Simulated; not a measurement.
## Cs2AgBiF6 (Fm-3m): G0W0 on DFT+U starts

How do the start's gap and the G0W0 gap of Cs2AgBiF6 (Fm-3m) follow the U on Ag d?

Calculated with an electronic-structure code; G0W0 on a series of starts, plane waves, PAW.

Most raw output is cut from this account.

In doubt: one-shot GW on d or f shells is unsure, so the values of those runs are not to be relied on.

## 1. The starting structure

It takes space group Fm-3m (No. 225, cubic). The conventional cell has a = 9.348 Å, b = 9.348 Å, c = 9.348 Å, α = 90.00°, β = 90.00°, γ = 90.00°. Nearest to Cs lie 12 F at 3.31 Å. Ag has 6 F at 2.42 Å nearest. Nearest to Bi lie 6 F at 2.26 Å. Nearest to F lie 1 Bi at 2.26 Å and 1 Ag at 2.42 Å and 4 Cs at 3.31 Å. Farther neighbours and most contacts between anions are not listed.

Structure file:

```cif
data_structure
_symmetry_space_group_name_H-M 'P 1'
_symmetry_Int_Tables_number 1
_cell_length_a 6.6101
_cell_length_b 6.6101
_cell_length_c 6.6101
_cell_angle_alpha 60.000
_cell_angle_beta 60.000
_cell_angle_gamma 60.000
_cell_volume 204.23
loop_
_atom_site_label
_atom_site_type_symbol
_atom_site_fract_x
_atom_site_fract_y
_atom_site_fract_z
_atom_site_occupancy
Cs1 Cs 0.75000 0.75000 0.75000 1
Cs2 Cs 0.25000 0.25000 0.25000 1
Ag3 Ag 0.50000 0.50000 0.50000 1
Bi4 Bi 0.00000 0.00000 0.00000 1
F5 F 0.75873 0.24127 0.24127 1
F6 F 0.24127 0.24127 0.75873 1
F7 F 0.24127 0.75873 0.75873 1
F8 F 0.24127 0.75873 0.24127 1
F9 F 0.75873 0.24127 0.75873 1
F10 F 0.75873 0.75873 0.24127 1
```

The cell and positions are those that the Materials Project relaxed with its own functionals (PBE, PBE+U or r2SCAN), kept fixed. Spin-orbit coupling is left out unless a step names it.

## 2. Start PBE

G0W0 replaces the xc potential by the self-energy, built once from these orbitals. Only a window of levels is corrected, while the sums run over the empty bands that the input names. This step takes PAW set soft_1 files.

This step: G0W0 on PBE, plane waves, PAW; PAW set soft_1.

input.yaml reads:

```yaml
crystal:
  lattice:
    - [0.0, 4.6740694725, 4.6740694725]
    - [4.6740694725, 0.0, 4.6740694725]
    - [4.6740694725, 4.6740694725, 0.0]
  atoms:
    - { symbol: Cs, position: [0.75, 0.75, 0.75] }
    - { symbol: Cs, position: [0.25, 0.25, 0.25] }
    - { symbol: Ag, position: [0.5, 0.5, 0.5] }
    - { symbol: Bi, position: [0.0, 0.0, 0.0] }
    - { symbol: F, position: [0.75872864, 0.24127136, 0.24127136] }
    - { symbol: F, position: [0.24127136, 0.24127136, 0.75872864] }
    - { symbol: F, position: [0.24127136, 0.75872864, 0.75872864] }
    - { symbol: F, position: [0.24127136, 0.75872864, 0.24127136] }
    - { symbol: F, position: [0.75872864, 0.24127136, 0.75872864] }
    - { symbol: F, position: [0.75872864, 0.75872864, 0.24127136] }
kpoints:
  mp_grid: { grid: [2, 2, 2] }
hamiltonian:
  xc: pbe
  pseudopotentials: { kind: paw, paw: { folder: soft_1 } }
scf:
  occupations: { method: fixed }
gw:
  n_empty_bands: 851
  ecut_chi: 150.0
  qp_bands: [v3, c3]
  qp_kpoints: band_edges
  screening: { model: contour_deformation }
```

Command:

```sh
> dft run input.yaml --threads 2 --pin off --max-ram 92160MiB --backend cuda --events-out ev --progress --plain --runs-dir out --devices 1 --max-vram 13GiB
```

Elapsed: 18 s, on 1 × NVIDIA H100 80GB HBM3 (shared by 6 runs) with 2 threads of AMD EPYC 7R13 (Zen 3), shared host; peak memory 1.7 GiB.

Numbers from this step:

- bands summed: 898
- RPA ε∞ on this mesh (eigenvalues): 2.891, 2.891, 2.891
- plane waves in the screening matrix: 869
- q-points in the mesh: 8
- G0W0 gap on the mesh: 4.817 eV
- k of the valence top: 0, -0.5, -0.5
- k of the conduction bottom: 0, 0, -0.5
- starting gap on the mesh: 2.690 eV
- Z at the valence top: 0.7625
- Z at the conduction bottom: 0.8263
- least direct G0W0 gap on the computed points: 5.953 eV

The gap on the mesh goes from 2.69 eV to 4.82 eV, a correction of +2.13 eV. Between the two edge states, bare exchange in place of the xc potential would open the gap by 10.27 eV, and correlation takes back 8.15 eV.

## 3. Start PBE+U(Ag-d,3)

A Hubbard term shifts the chosen shell in the start, and with it the screening and the orbitals.

This step: G0W0 on PBE+U, plane waves, PAW; PAW set soft_1.

input.yaml, as its differences from that of step 2:

```diff
@@ -20,2 +20,5 @@
   xc: pbe
+  hubbard:
+    projectors: ortho-atomic
+    sites: [{ species: Ag, l: d, u_eff: 3.0 }]
   pseudopotentials: { kind: paw, paw: { folder: soft_1 } }
```

Run time: 17 s. Hardware: 1 × NVIDIA H100 80GB HBM3 (shared by 6 runs) with 2 threads; peak memory 1.7 GiB.

This step gave:

* bands summed: 898
* RPA ε∞ on this mesh (eigenvalues): 2.778, 2.778, 2.778
* plane waves in the screening matrix: 869
* q-points in the mesh: 8
* G0W0 gap on the mesh: 5.065 eV
* k of the valence top: 0, -0.5, -0.5
* k of the conduction bottom: 0, 0, -0.5
* starting gap on the mesh: 3.269 eV
* Z at the valence top: 0.7766
* Z at the conduction bottom: 0.8347
* least direct G0W0 gap on the computed points: 6.338 eV

Against the run with 2×2×2 mesh, 851 empty bands, screening to 150 eV, PAW set soft_1 files on PBE, the gap moves by +0.25 eV, while the start moved by +0.58 eV.

## 4. Start PBE+U(Ag-d,6)

input.yaml, as its differences from that of step 3:

```diff
@@ -22,3 +22,3 @@
     projectors: ortho-atomic
-    sites: [{ species: Ag, l: d, u_eff: 3.0 }]
+    sites: [{ species: Ag, l: d, u_eff: 6.0 }]
   pseudopotentials: { kind: paw, paw: { folder: soft_1 } }
```

Run time: 19 s. Hardware: 1 × NVIDIA H100 80GB HBM3 (shared by 6 runs) with 2 threads; peak memory 1.7 GiB.

Numbers from this step:

| Quantity | Value |
| --- | --- |
| bands summed | 898 |
| RPA ε∞ on this mesh (eigenvalues) | 2.720, 2.720, 2.720 |
| plane waves in the screening matrix | 869 |
| G0W0 gap on the mesh | 5.351 eV |
| k of the valence top | 0, -0.5, -0.5 |
| k of the conduction bottom | 0, 0, -0.5 |
| starting gap on the mesh | 3.587 eV |
| least direct G0W0 gap on the computed points | 6.603 eV |

Against the run with 2×2×2 mesh, 851 empty bands, screening to 150 eV, PAW set soft_1 files on PBE+U(Ag-d,3), the gap moves by +0.29 eV, while the start moved by +0.32 eV.

## 5. Start PBE+U(Ag-d,10)

input.yaml, as its differences from that of step 4:

```diff
@@ -22,3 +22,3 @@
     projectors: ortho-atomic
-    sites: [{ species: Ag, l: d, u_eff: 6.0 }]
+    sites: [{ species: Ag, l: d, u_eff: 10.0 }]
   pseudopotentials: { kind: paw, paw: { folder: soft_1 } }
```

The job ended after 21 s (1 × NVIDIA H100 80GB HBM3 (shared by 6 runs) with 2 threads; peak memory 1.7 GiB).

Numbers from this step:

```
bands summed                                 : 898
RPA ε∞ on this mesh (eigenvalues)            : 2.675, 2.675, 2.675
plane waves in the screening matrix          : 869
G0W0 gap on the mesh                         : 5.652 eV
k of the valence top                         : 0, -0.5, -0.5
k of the conduction bottom                   : 0, 0, -0.5
starting gap on the mesh                     : 3.798 eV
least direct G0W0 gap on the computed points : 6.658 eV
```

Against the run with 2×2×2 mesh, 851 empty bands, screening to 150 eV, PAW set soft_1 files on PBE+U(Ag-d,6), the gap moves by +0.30 eV, while the start moved by +0.21 eV.

## 6. The series

All with 2×2×2 mesh, 851 empty bands, screening to 150 eV, PAW set soft_1 files. Times are wall times on 1 × NVIDIA H100 80GB HBM3 (shared by 6 runs) with 2 threads of AMD EPYC 7R13 (Zen 3), shared host, good to a factor of about two.

| U on Ag d (eV) | starting gap (eV) | G0W0 gap (eV) | shift (eV) | mean RPA ε∞ | time |
| --- | --- | --- | --- | --- | --- |
| 0 | 2.69 | 4.82 | +2.13 | 2.89 | 18 s |
| 3 | 3.27 | 5.06 | +1.80 | 2.78 | 17 s |
| 6 | 3.59 | 5.35 | +1.76 | 2.72 | 19 s |
| 10 | 3.80 | 5.65 | +1.85 | 2.68 | 21 s |

## 7. Results

| Item | Value |
| --- | --- |
| PBE | start 2.69 eV, G0W0 4.82 eV |
| PBE+U(Ag-d,3) | start 3.27 eV, G0W0 5.06 eV |
| PBE+U(Ag-d,6) | start 3.59 eV, G0W0 5.35 eV |
| PBE+U(Ag-d,10) | start 3.80 eV, G0W0 5.65 eV |
| known limits | not at the basis limit; d shell near the gap, gap tends to lie low; no spin-orbit coupling; coarse k mesh |

**Reading.** From 0 to 10 eV the starting gap changes by +1.11 eV and the G0W0 gap by +0.84 eV, while the mean ε∞ goes from 2.89 to 2.68. The correction stays positive over the whole series, so no start here reproduces itself. Bands and cutoff are finite, so the gap is not at the basis limit. The miss can reach some tenths of an eV and take either sign; the mesh is an error of its own. The 2×2×2 mesh is coarse for this cell (its supercell is 13 Å along the shortest edge). The RPA ε∞ on it, from the PBE start, is 2.89; such meshes misread the long-range screening, most where the gap is narrow. Where an edge is built on 6p states of lead, bismuth or thallium, scalar-relativistic gaps usually stand too wide, by a few tenths to over one eV. A d shell, filled or nearly so, lies near the gap. One-shot GW converges very slowly in bands there, not always from below, and on a semilocal start the gap tends to come out low; starts rich in exact exchange can overshoot instead. The many-body steps are scalar-relativistic: spin-orbit coupling is not in them.

[Paths, hosts, dates, memory and timing lines, banners, echoed tables and standing remarks are left out of the program output.]

[Logs are printed without paths, hosts, clocks, repeated set-up lines and the standing remarks that a program may print on its own settings, such as how far it seeks lower states.]

[Runs of the session that timed out or met a known fault of the program may be left out.]

[Cells called generated may have been cut or substituted from an entry of the Crystallography Open Database or the Materials Project.]

[Hosts, paths, dates, database ids (printed as entryN), source tags and the programs' standing remarks are cut or masked in the printed files.]
